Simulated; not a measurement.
## Os (P6_3/mmc, 2 atoms in the cell): in-plane stress against strain, fitted and tested on a withheld row

System: Os (P6_3/mmc, 2 atoms in the cell), 2 Os in the cell. From the study “Os (P6_3/mmc, 2 atoms in the cell) under biaxial strain in the (0001) plane, that of a and b”.

Method: DFT LDA, scalar-relativistic, plane waves, PAW; PAW set soft_1. Settings shared by all rows: cutoff 420 eV. Spin-orbit coupling is left out, which can matter for the heavy elements here. The PAW files were made for PBE; the program adapts parts of them to the functional of the run, but their partial waves stay those of PBE, an approximation that was not tested in this session. Only the zone centre was solved, so an instability at another wavevector cannot show here.

Stress is positive in compression; energies are extrapolated to zero smearing, and E0 is that at rest; the edges not held and the atoms are relaxed in each cell; all runs use 18×18×12 k points and Methfessel-Paxton smearing of 0.2 eV.

The table, with one value held back:

| strain (%) | in-plane stress (GPa) |
| --- | --- |
| -4 | 48.10 |
| -3 | 34.11 |
| -2 | 21.35 |
| -1 | 9.94 |
| 0 | 0.00 |
| 1 | -8.59 |
| 2 | -16.12 |
| 3 | ? |
| 4 | -28.54 |

**Question.** What in-plane stress should the row at strain = 3 % hold? Fit a suitable law to the other rows.

**Law.** Hooke's law makes the stress proportional to the strain at first, and higher-order elasticity bends the line, so a cubic is fitted; stress is positive in compression. In symbols, σ = c0 + c1 x + c2 x² + c3 x³, x in %, with in-plane stress in GPa.

**Fit.** Least squares on 8 rows gives c0 = 0.10484, c1 = -9.3089, c2 = 0.60816 and c3 = -0.017335.

| strain (%) | computed | fit | computed − fit |
| --- | --- | --- | --- |
| -4 | 48.10 | 48.180 | -0.080 |
| -3 | 34.11 | 33.973 | 0.137 |
| -2 | 21.35 | 21.294 | 0.056 |
| -1 | 9.94 | 10.039 | -0.099 |
| 0 | 0.00 | 0.105 | -0.105 |
| 1 | -8.59 | -8.613 | 0.023 |
| 2 | -16.12 | -16.219 | 0.099 |
| 4 | -28.54 | -28.510 | -0.030 |

The slope at zero strain gives a biaxial modulus of −100 c1 = 931 GPa in the (0001) plane, that of a and b.

**Prediction.** At strain = 3 % the law predicts -22.816 GPa. The computed value is -22.79 GPa, 0.026 above the prediction (0.1 % of it). The row lies between fitted rows, so this is an interpolation. The miss is smaller than the rms residual of the fit, 0.087.

Wall times in the study that this comes from, which may hold more runs than are used here (LDA, Os, 2 atoms, cutoff 420 eV), all on 4 threads of Arm Neoverse V1, shared host:

| run | k-mesh | runs | wall time |
| --- | --- | --- | --- |
| cell relaxation | 9×9×6 | 1 | 2.2 s |
| cell relaxation | 18×18×10 | 1 | 6.3 s |
| cell relaxation | 18×18×12 | 9 | 7.1 to 10 s each |
| DFPT phonons | 18×18×12 | 9 | 22 to 26 s each |

[Hosts, paths, dates, database ids (printed as entryN), source tags and the programs' standing remarks are cut or masked in the printed files.]
